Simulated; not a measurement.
# Magnetic state of GdOF from several starts

Aim: find out whether GdOF carries moments, and which collinear order costs least.

Main program and level: unnamed code; PBEsol with U = 6 eV on Gd f; plane-wave spin-polarised DFT, collinear, default PAW files, self-consistent single point.

## 1. Starting point

The structure is trigonal, space group R-3m (No. 166). Conventional cell: a = 3.861 Å, b = 3.861 Å, c = 19.259 Å, α = 90.00°, β = 90.00°, γ = 120.00°. Gd has 4 O at 2.30 to 2.31 Å and 4 F at 2.47 Å nearest. Nearest to O lie 4 Gd at 2.30 to 2.31 Å. Nearest to F lie 4 Gd at 2.47 Å. Farther neighbours and most contacts between anions are not listed.

## 2. Order 1, typed as ferro ++

The density is converged from the given moments; the state reached depends on that start.

All moments start parallel, the simplest order.

input.yaml

```yaml
crystal:
  lattice:
    - [1.9303705887, 1.114499979, 6.41973403]
    - [-1.9303705887, 1.114499979, 6.41973403]
    - [0.0, -2.228999958, 6.41973403]
  atoms:
    - { symbol: Gd, position: [0.24153413, 0.24153413, 0.24153413], spin: 7.0 }
    - { symbol: Gd, position: [0.75846587, 0.75846587, 0.75846587], spin: 7.0 }
    - { symbol: O, position: [0.12183246, 0.12183246, 0.12183246] }
    - { symbol: O, position: [0.87816754, 0.87816754, 0.87816754] }
    - { symbol: F, position: [0.36995057, 0.36995057, 0.36995057] }
    - { symbol: F, position: [0.63004943, 0.63004943, 0.63004943] }
magnetization:
  spin_polarized: true
kpoints:
  mp_grid: { grid: [8, 8, 8] }
hamiltonian:
  xc: pbesol
  hubbard:
    sites: [{ species: Gd, l: f, u_eff: 6.0 }]
    projectors: ortho-atomic
scf:
  occupations: { method: fermi_dirac, width: 0.1 }
  lower_state_search: "off"
checkpoint:
  write: ground.run
  compress: false
  write_wavefunctions: false
  write_every: 100000
```

Run with:

```
> dft run input.yaml --threads 4 --pin off --max-ram 8192MiB --backend cpu --events-out ev --progress --plain --runs-dir out
```

Numbers of over 12 decimals in the logs are rounded to 6 here.

What it wrote:

```text
basis.fft_grid_basis auto: the FFT boxes are laid along the combinations [[1, 0, -1], [0, 1, -1], [0, 0, 1]] of the cell's own vectors, 3.861, 3.861 and 6.796 Å long. The dense box has 27×27×48 points. Along the cell's own vectors, as sized, it would have 48×48×48, 3.16 times as many. Of the 12 symmetry operations that the crystal satisfies within crystal.symmetry.tolerance (time reversal apart; of a slab, those that [...]
Engine: dft, x86_64-unknown-linux-gnu
Pseudopotentials: kind: paw
Pseudopotential: Gd, paw, valence charge 18, recommended cutoff 420 eV (normal), Gd.paw
Pseudopotential: O, paw, valence charge 6, recommended cutoff 420 eV (normal), O.paw
Pseudopotential: F, paw, valence charge 7, recommended cutoff 420 eV (normal), F.paw
Functional definition: PBEsol
  exchange = pbesol_x
  correlation = pbesol_c
Crystal: 6 atoms, lattice volume = 82.868 Å³
Basis set: ecut = 420 eV, 1653 PW (Γ), FFT grids on a1−a3, a2−a3, a3
Bands: 46, of which v1, the nominal top of the filled ones, is band 31 counted from 1 (30 counted from 0)
Symmetry: 12 space group operations
Space group: R-3m (ITA 166), of the structure as read, at distance tolerance 4.4e-5 Å
Magnetic group: BNS 166.97 (UNI 1327), of the structure as read, at distance tolerance 4.4e-5 Å
k-points: 65 of 512
Non-local potential: Gd, projectors of the file, l = 0: 3, l = 1: 2, l = 2: 2, l = 3: 3
Non-local potential: O, projectors of the file, l = 0: 2, l = 1: 2, l = 2: 1
Non-local potential: F, projectors of the file, l = 0: 2, l = 1: 2, l = 2: 1
PAW form: soft (Blöchl's): semilocal exchange-correlation on the pseudo side does not see the compensation charge
PAW frozen core: Gd, regenerated for the run's functional, and the local potential with it (the file was generated under x = pbe(κ = 0.804, μ = 0.219515), c = pbe(β = 0.066725))
PAW frozen core: O, regenerated for the run's functional, and the local potential with it (the file was generated under x = pbe(κ = 0.804, μ = 0.219515), c = pbe(β = 0.066725))
PAW frozen core: F, regenerated for the run's functional, and the local potential with it (the file was generated under x = pbe(κ = 0.804, μ = 0.219515), c = pbe(β = 0.066725))
PAW one-centre angular grid: Gd, 590 points (default); XC on 64 Gauss nodes
PAW one-centre angular grid: O, 110 points (default); XC on 64 Gauss nodes
PAW one-centre angular grid: F, 110 points (default); XC on 64 Gauss nodes
Initial density: superposition of atomic densities (chi_scale 0.1, normalization cell, long waves kept (reshape's long-wave potential 0.38 eV rms))
Starting moments: Σ|m| = 14 μB on 2 of 6 sites
Initial wavefunctions: pseudopotential atomic-orbital guess
Functional: x = pbesol(κ = 0.804, μ = 0.123457), c = pbesol(β = 0.046)
SCF iter   1: F=—  HF=-21209.779782 eV  |F-HF|=—  |Δ(HF+E_count)|=         —  Δρ=5.03e-1 (↑3.70e-1 ↓5.03e-1)  dr2=8.27e2  dr2_m=1.00e1  M=6.620 μB ∫|m|=6.843 μB  β_m=0.30  ethr=3.10e-3  ⟨swp⟩=5.1  Hψ=20627  notcnv=0
preconditioner: auto → Kerker (q_TF=auto, 2.600 Å⁻¹)  [metal: Δε(μ)=0.001 eV  Ē_g=13.549 eV  σ=0.100 eV  W_gap=0.00  n_scr=28 (ndim 8)  ℏωp=31.1 eV  f_vac=0.003  D(μ)=29.21/eV (n_scr^D=694)]
spin=Collinear: Kerker preconditioning applied to the charge; magnetization (m = ρ↑ − ρ↓) channel mixes plain (no charge-response kernel on spin).
SCF iter   2: F=—  HF=-21225.063213 eV  |F-HF|=—  |Δ(HF+E_count)|=    1.53e1  Δρ=3.60e-1 (↑1.34e-1 ↓3.60e-1)  dr2=1.48e2  dr2_m=1.46e1  M=12.003 μB ∫|m|=12.243 μB  β_m=1.00  ethr=3.10e-3  ⟨swp⟩=10.2  Hψ=28078  notcnv=0  defer=520
SCF iter   3: F=—  HF=-21186.130240 eV  |F-HF|=—  |Δ(HF+E_count)|=    3.89e1  Δρ=1.80e-1 (↑9.78e-2 ↓1.80e-1)  dr2=1.37e1  dr2_m=1.18e1  M=14.000 μB ∫|m|=14.244 μB  β_m=1.00  ethr=3.10e-3  ⟨swp⟩=7.4  Hψ=25209  notcnv=0  defer=325
SCF iter   4: F=—  HF=-21181.358325 eV  |F-HF|=—  |Δ(HF+E_count)|=    4.77e0  Δρ=4.78e-2 (↑3.06e-2 ↓4.78e-2)  dr2=5.17e0  dr2_m=1.31e-1  M=14.000 μB ∫|m|=14.222 μB  β_m=1.00  ethr=3.10e-3  ⟨swp⟩=4.3  Hψ=16021  notcnv=0  defer=525
SCF iter   5: F=—  HF=-21186.349970 eV  |F-HF|=—  |Δ(HF+E_count)|=    4.99e0  Δρ=2.51e-2 (↑2.45e-2 ↓2.51e-2)  dr2=2.61e0  dr2_m=1.47e-2  M=14.000 μB ∫|m|=14.166 μB  β_m=0.30  ethr=3.10e-3  ⟨swp⟩=4.2  Hψ=15882  notcnv=0  defer=611
Mixer restart at iter 5: flushing history
spin-set hold released at iteration 5 (site moments contracting): the magnetisation degrees of freedom join the quasi-Newton model from the next iteration; the mixer history was flushed
SCF iter   6: F=—  HF=-21188.372806 eV  |F-HF|=—  |Δ(HF+E_count)|=    2.02e0  Δρ=1.28e-2 (↑1.20e-2 ↓1.28e-2)  dr2=1.43e0  dr2_m=1.12e-3  M=14.000 μB ∫|m|=14.169 μB  β_m=0.59  ethr=3.10e-3  ⟨swp⟩=3.6  Hψ=12139  notcnv=0  defer=611
SCF iter   7: F=—  HF=-21190.527866 eV  |F-HF|=—  |Δ(HF+E_count)|=    2.16e0  Δρ=7.09e-3 (↑6.83e-3 ↓7.09e-3)  dr2=5.93e-1  dr2_m=1.07e-3  M=14.000 μB ∫|m|=14.171 μB  β_m=0.58  ethr=2.31e-3  ⟨swp⟩=3.8  Hψ=14490  notcnv=0  defer=439
SCF iter   8: F=—  HF=-21190.466385 eV  |F-HF|=—  |Δ(HF+E_count)|=   6.15e-2  Δρ=4.23e-3 (↑4.23e-3 ↓4.00e-3)  dr2=3.49e-1  dr2_m=1.03e-3  M=14.000 μB ∫|m|=14.171 μB  β_m=0.79  ethr=9.57e-4  ⟨swp⟩=3.7  Hψ=10085  notcnv=0  defer=440
SCF iter   9: F=—  HF=-21190.379331 eV  |F-HF|=—  |Δ(HF+E_count)|=   8.71e-2  Δρ=3.49e-3 (↑3.49e-3 ↓2.73e-3)  dr2=4.85e-2  dr2_m=9.14e-4  M=14.000 μB ∫|m|=14.179 μB  β_m=0.76  ethr=5.62e-4  ⟨swp⟩=4.0  Hψ=10425  notcnv=0  defer=424
SCF iter  10: F=—  HF=-21190.367490 eV  |F-HF|=—  |Δ(HF+E_count)|=   1.18e-2  Δρ=1.43e-3 (↑1.41e-3 ↓1.43e-3)  dr2=9.17e-3  dr2_m=2.06e-4  M=14.000 μB ∫|m|=14.181 μB  β_m=0.78  ethr=7.82e-5  ⟨swp⟩=2.5  Hψ=11106  notcnv=0  defer=426
SCF iter  11: F=—  HF=-21190.367527 eV  |F-HF|=—  |Δ(HF+E_count)|=   3.68e-5  Δρ=5.56e-4 (↑5.56e-4 ↓5.29e-4)  dr2=1.91e-3  dr2_m=1.18e-5  M=14.000 μB ∫|m|=14.182 μB  β_m=0.89  ethr=1.48e-5  ⟨swp⟩=2.3  Hψ=9179  notcnv=0  defer=423
SCF iter  12: F=—  HF=-21190.368804 eV  |F-HF|=—  |Δ(HF+E_count)|=   1.28e-3  Δρ=2.50e-4 (↑2.50e-4 ↓2.42e-4)  dr2=3.40e-4  dr2_m=3.29e-7  M=14.000 μB ∫|m|=14.182 μB  β_m=0.95  ethr=3.08e-6  ⟨swp⟩=2.0  Hψ=9621  notcnv=0  defer=423
SCF iter  13: F=—  HF=-21190.369156 eV  |F-HF|=—  |Δ(HF+E_count)|=   3.52e-4  Δρ=2.04e-4 (↑2.04e-4 ↓1.98e-4)  dr2=1.19e-4  dr2_m=7.57e-7  M=14.000 μB ∫|m|=14.182 μB  β_m=0.81  ethr=5.49e-7  ⟨swp⟩=2.3  Hψ=8988  notcnv=0  defer=423
SCF iter  14: F=—  HF=-21190.369146 eV  |F-HF|=—  |Δ(HF+E_count)|=   9.52e-6  Δρ=6.42e-5 (↑6.42e-5 ↓5.97e-5)  dr2=1.79e-5  dr2_m=7.12e-8  M=14.000 μB ∫|m|=14.182 μB  β_m=0.90  ethr=1.91e-7  ⟨swp⟩=2.2  Hψ=8864  notcnv=0  defer=423
SCF iter  15: F=—  HF=-21190.369154 eV  |F-HF|=—  |Δ(HF+E_count)|=   7.96e-6  Δρ=1.74e-5 (↑1.74e-5 ↓1.39e-5)  dr2=7.39e-7  dr2_m=7.71e-8  M=14.000 μB ∫|m|=14.182 μB  β_m=0.94  ethr=2.88e-8  ⟨swp⟩=2.0  Hψ=9850  notcnv=0  defer=423
SCF iter  16: F=—  HF=-21190.369155 eV  |F-HF|=—  |Δ(HF+E_count)|=   3.44e-7  Δρ=9.22e-6 (↑9.22e-6 ↓8.26e-6)  dr2=1.85e-7  dr2_m=2.74e-9  M=14.000 μB ∫|m|=14.182 μB  β_m=0.84  ethr=1.19e-9  ⟨swp⟩=2.0  Hψ=9213  notcnv=0  defer=423
SCF iter  17: F=-21190.369155 eV  HF=-21190.369154 eV  |F-HF|=5.36e-8  |Δ(HF+E_count)|=   7.45e-8  Δρ=3.31e-6 (↑3.31e-6 ↓3.30e-6)  dr2=4.31e-8  dr2_m=3.26e-11  M=14.000 μB ∫|m|=14.182 μB  ethr=1.61e-10  ⟨swp⟩=11.3  Hψ=29547  notcnv=0
SCF 1 converged in 17 iterations: F = -21190.369155 eV  dr2 = 4.31e-8
  greatest PAW one-centre occupation: 0.999 electrons in one spin orbital (limit 2), on the Gd atom at site 1 (counted from 0), in its partial waves of l = 0
SCF converged after 17 iterations
Magnetization: 14.0000 μB (38.0000 up, 24.0000 down)
Absolute magnetization: 14.1820 μB (∫|ρ↑−ρ↓|, with the PAW one-centre terms)
Spin contamination: 0.0137 ħ² per cell (⟨S²⟩ above its minimum at these occupations)
Per-site moments (μB) at R_I (Å): [(6.856808, 0.949916), (6.856808, 0.949916), (-0.034785, 0.949916), (-0.034785, 0.949916), (-0.00245593, 1.018625), (-0.00245593, 1.018625)]
Free energy (F): -21190.369155 eV
Harris-Foulkes:  -21190.369154 eV  (|F-HF|=5.36e-8)
Internal energy: -21190.369155 eV  (E = F + TS)
E sigma→0 (E₀):  -21190.369155 eV
Fermi energy:    12.274638 eV
--- Per-component energies (eV) ---
  E_band       = -51.808338
  E_kinetic    = 1574.095811
  E_local      = -5495.021026  (includes V_loc(G=0)·N_el)
  E_nonlocal   = 822.329408
  E_hartree    = 2200.315334
  E_xc         = -771.121379
  E_vxc        = -900.929838  (∫ρ·V_xc dr)
  E_hubbard    = 0.413318  (on-site DFT+U / exact-exchange correction)
  E_vhub       = -41.501704  (the Hubbard potential's part of the band-sum identity)
  E_paw        = -13383.273066  (= ΣΔE_a)
  E_vpaw       = -411.426408  (= ΣTr[D̂ρ^β])
  E_aug_tail   = 0.008932  (compensation charges beyond the density's cutoff)
  E_ewald      = -6139.594290
  E_core_change = 1.477803  (= ΣΔE_core)
  E_smearing   = -0.000000  (= −TS)
  E_closure    = 0.000000  (closes the sum)
  Σ components = -21190.369155   (vs F -21190.369155, Δ=0.00e0)
Occupation matrices written to <dir>
```

The job ended after 11 s (4 threads of Intel Xeon Platinum 8488C (Sapphire Rapids), shared host; peak memory 0.78 GiB; 35 s of CPU time).

In the SCF lines HF is the Harris–Foulkes energy and dr2 the Hartree energy of the density residual, in eV; the loop may stop once dr2 is under the threshold and the program's other checks hold. Hψ counts applications of the Hamiltonian.

Site moment by atom:

```tsv
atom	site moment (μB)
Gd1	6.86
Gd2	6.86
O3	-0.03
O4	-0.03
F5	0.00
F6	0.00
```

The run ends ferromagnetic, with moments up to 6.86 μB.

## 3. Run 2 (antiferro +−)

Opposed moments come next; the k mesh has the same density, so that energies compare.

Changes to input.yaml since step 2:

```diff
@@ -7,3 +7,3 @@
     - { symbol: Gd, position: [0.24153413, 0.24153413, 0.24153413], spin: 7.0 }
-    - { symbol: Gd, position: [0.75846587, 0.75846587, 0.75846587], spin: 7.0 }
+    - { symbol: Gd, position: [0.75846587, 0.75846587, 0.75846587], spin: -7.0 }
     - { symbol: O, position: [0.12183246, 0.12183246, 0.12183246] }
```

What it wrote:

```text
[...]
Crystal: 6 atoms, lattice volume = 82.868 Å³
Basis set: ecut = 420 eV, 1653 PW (Γ), FFT grids on a1−a3, a2−a3, a3
Bands: 46, of which v1, the nominal top of the filled ones, is band 31 counted from 1 (30 counted from 0)
Symmetry: 6 space group operations
[...]
k-points: 65 of 512 (time reversal used)
[...]
Starting moments: Σ|m| = 14 μB on 2 of 6 sites
Starting magnetic order: antiferromagnet; an inversion exchanges its spin sublattices: spin-degenerate at every k-point
[...]
SCF iter   1: F=—  HF=-21209.906543 eV  |F-HF|=—  |Δ(HF+E_count)|=         —  Δρ=4.47e-1 (↑4.47e-1 ↓4.47e-1)  dr2=8.44e2  dr2_m=1.04e1  M=0.000 μB ∫|m|=5.844 μB  β_m=0.30  ethr=3.10e-3  ⟨swp⟩=5.0  Hψ=21521  notcnv=0  defer=5
[...]
SCF iter  19: F=-21190.371452 eV  HF=-21190.371452 eV  |F-HF|=6.53e-8  |Δ(HF+E_count)|=   2.67e-8  Δρ=4.23e-6 (↑4.22e-6 ↓4.23e-6)  dr2=6.94e-8  dr2_m=5.82e-11  M=0.000 μB ∫|m|=14.149 μB  ethr=2.24e-11  ⟨swp⟩=1.2  Hψ=16973  notcnv=0
SCF 1 converged in 19 iterations: F = -21190.371452 eV  dr2 = 6.94e-8
[...]
SCF converged after 19 iterations
an eigenvalue changed by more than its tolerance at an iteration that met the thresholds in force, so the SCF went on 2 times, its first undamped step at iteration 18: the last check found none over its tolerance
Magnetization: 0.0000 μB (31.0000 up, 31.0000 down)
Absolute magnetization: 14.1499 μB (∫|ρ↑−ρ↓|, with the PAW one-centre terms)
[...]
Per-site moments (μB) at R_I (Å): [(6.857450, 0.949916), (-6.857450, 0.949916), (0.018220, 0.949916), (-0.018220, 0.949916), (0.000223962, 1.018625), (-0.000223988, 1.018625)]
Free energy (F): -21190.371452 eV
[...]
Internal energy: -21190.371452 eV  (E = F + TS)
E sigma→0 (E₀):  -21190.371452 eV
Fermi energy:    12.306308 eV
[...]
Occupation matrices written to <dir>
```

It took 17 s on 4 threads; peak memory 0.77 GiB.

Site moment by atom:

```tsv
atom	site moment (μB)
Gd1	6.86
Gd2	-6.86
O3	0.02
O4	-0.02
F5	0.00
F6	0.00
```

The run ends antiferromagnetic, with moments up to 6.86 μB, 0.383 meV an atom below the first run in free energy.

## 4. Order 3, typed as antiferro q=(1/2,1/2,1/2) +−−+

Wavevectors q are in fractions of the reciprocal vectors of the first cell as typed.

The cell is doubled to 12 atoms to hold this order.

input.yaml, the sections that differ from step 3:

```yaml
crystal:
  lattice:
    - [3.8607411774, 2.228999958, 12.83946806]
    - [0.0, 2.228999958, 12.83946806]
    - [1.9303705887, -1.114499979, 12.83946806]
  atoms:
    - { symbol: Gd, position: [0.879232935, 0.24153413, 0.24153413], spin: 7.0 }
    - { symbol: Gd, position: [0.379232935, 0.24153413, 0.24153413], spin: -7.0 }
    - { symbol: Gd, position: [0.620767065, 0.75846587, 0.75846587], spin: -7.0 }
    - { symbol: Gd, position: [0.120767065, 0.75846587, 0.75846587], spin: 7.0 }
    - { symbol: O, position: [0.93908377, 0.12183246, 0.12183246] }
    - { symbol: O, position: [0.43908377, 0.12183246, 0.12183246] }
    - { symbol: O, position: [0.56091623, 0.87816754, 0.87816754] }
    - { symbol: O, position: [0.06091623, 0.87816754, 0.87816754] }
    - { symbol: F, position: [0.815024715, 0.36995057, 0.36995057] }
    - { symbol: F, position: [0.315024715, 0.36995057, 0.36995057] }
    - { symbol: F, position: [0.684975285, 0.63004943, 0.63004943] }
    - { symbol: F, position: [0.184975285, 0.63004943, 0.63004943] }
kpoints:
  mp_grid: { grid: [4, 8, 8] }
# magnetization, hamiltonian, scf, checkpoint: as in step 3
```

What it wrote:

```text
[...]
Crystal: 12 atoms, lattice volume = 165.737 Å³
Basis set: ecut = 420 eV, 3277 PW (Γ)
Bands: 92, of which v1, the nominal top of the filled ones, is band 62 counted from 1 (61 counted from 0)
Symmetry: 12 space group operations
[...]
k-points: 35 of 256
[...]
Starting moments: Σ|m| = 28 μB on 4 of 12 sites
[...]
Free energy (F): -42380.743611 eV
[...]
Internal energy: -42380.743611 eV  (E = F + TS)
E sigma→0 (E₀):  -42380.743611 eV
Fermi energy:    12.306103 eV
[...]
Occupation matrices written to <dir>
[key lines of the parts left out:]
SCF converged after 20 iterations
Magnetization: 0.0000 μB (62.0000 up, 62.0000 down)
```

Run time: 17 s. Hardware: 4 threads; peak memory 1.9 GiB; 66 s of CPU time.

Site moment by atom:

```tsv
atom	site moment (μB)
Gd1	6.86
Gd2	-6.86
Gd3	-6.86
Gd4	6.86
O5	0.02
O6	-0.02
O7	-0.02
O8	0.02
F9	0.00
F10	0.00
F11	0.00
F12	0.00
```

The run ends antiferromagnetic, with moments up to 6.86 μB, 0.442 meV an atom below the first run in free energy.

[end of part 1 of 2]

[Logs and program files are shortened in this print: banners, set-up blocks, solver, clock and traceback lines can be left out without a mark of their own.]

[Logs are printed without paths, hosts, clocks, repeated set-up lines and the standing remarks that a program may print on its own settings, such as how far it seeks lower states.]

[Hosts, paths, dates, database ids (printed as entryN), source tags and the programs' standing remarks are cut or masked in the printed files.]

[Where a cell is said to come from a database of computed structures, the database is the Materials Project.]
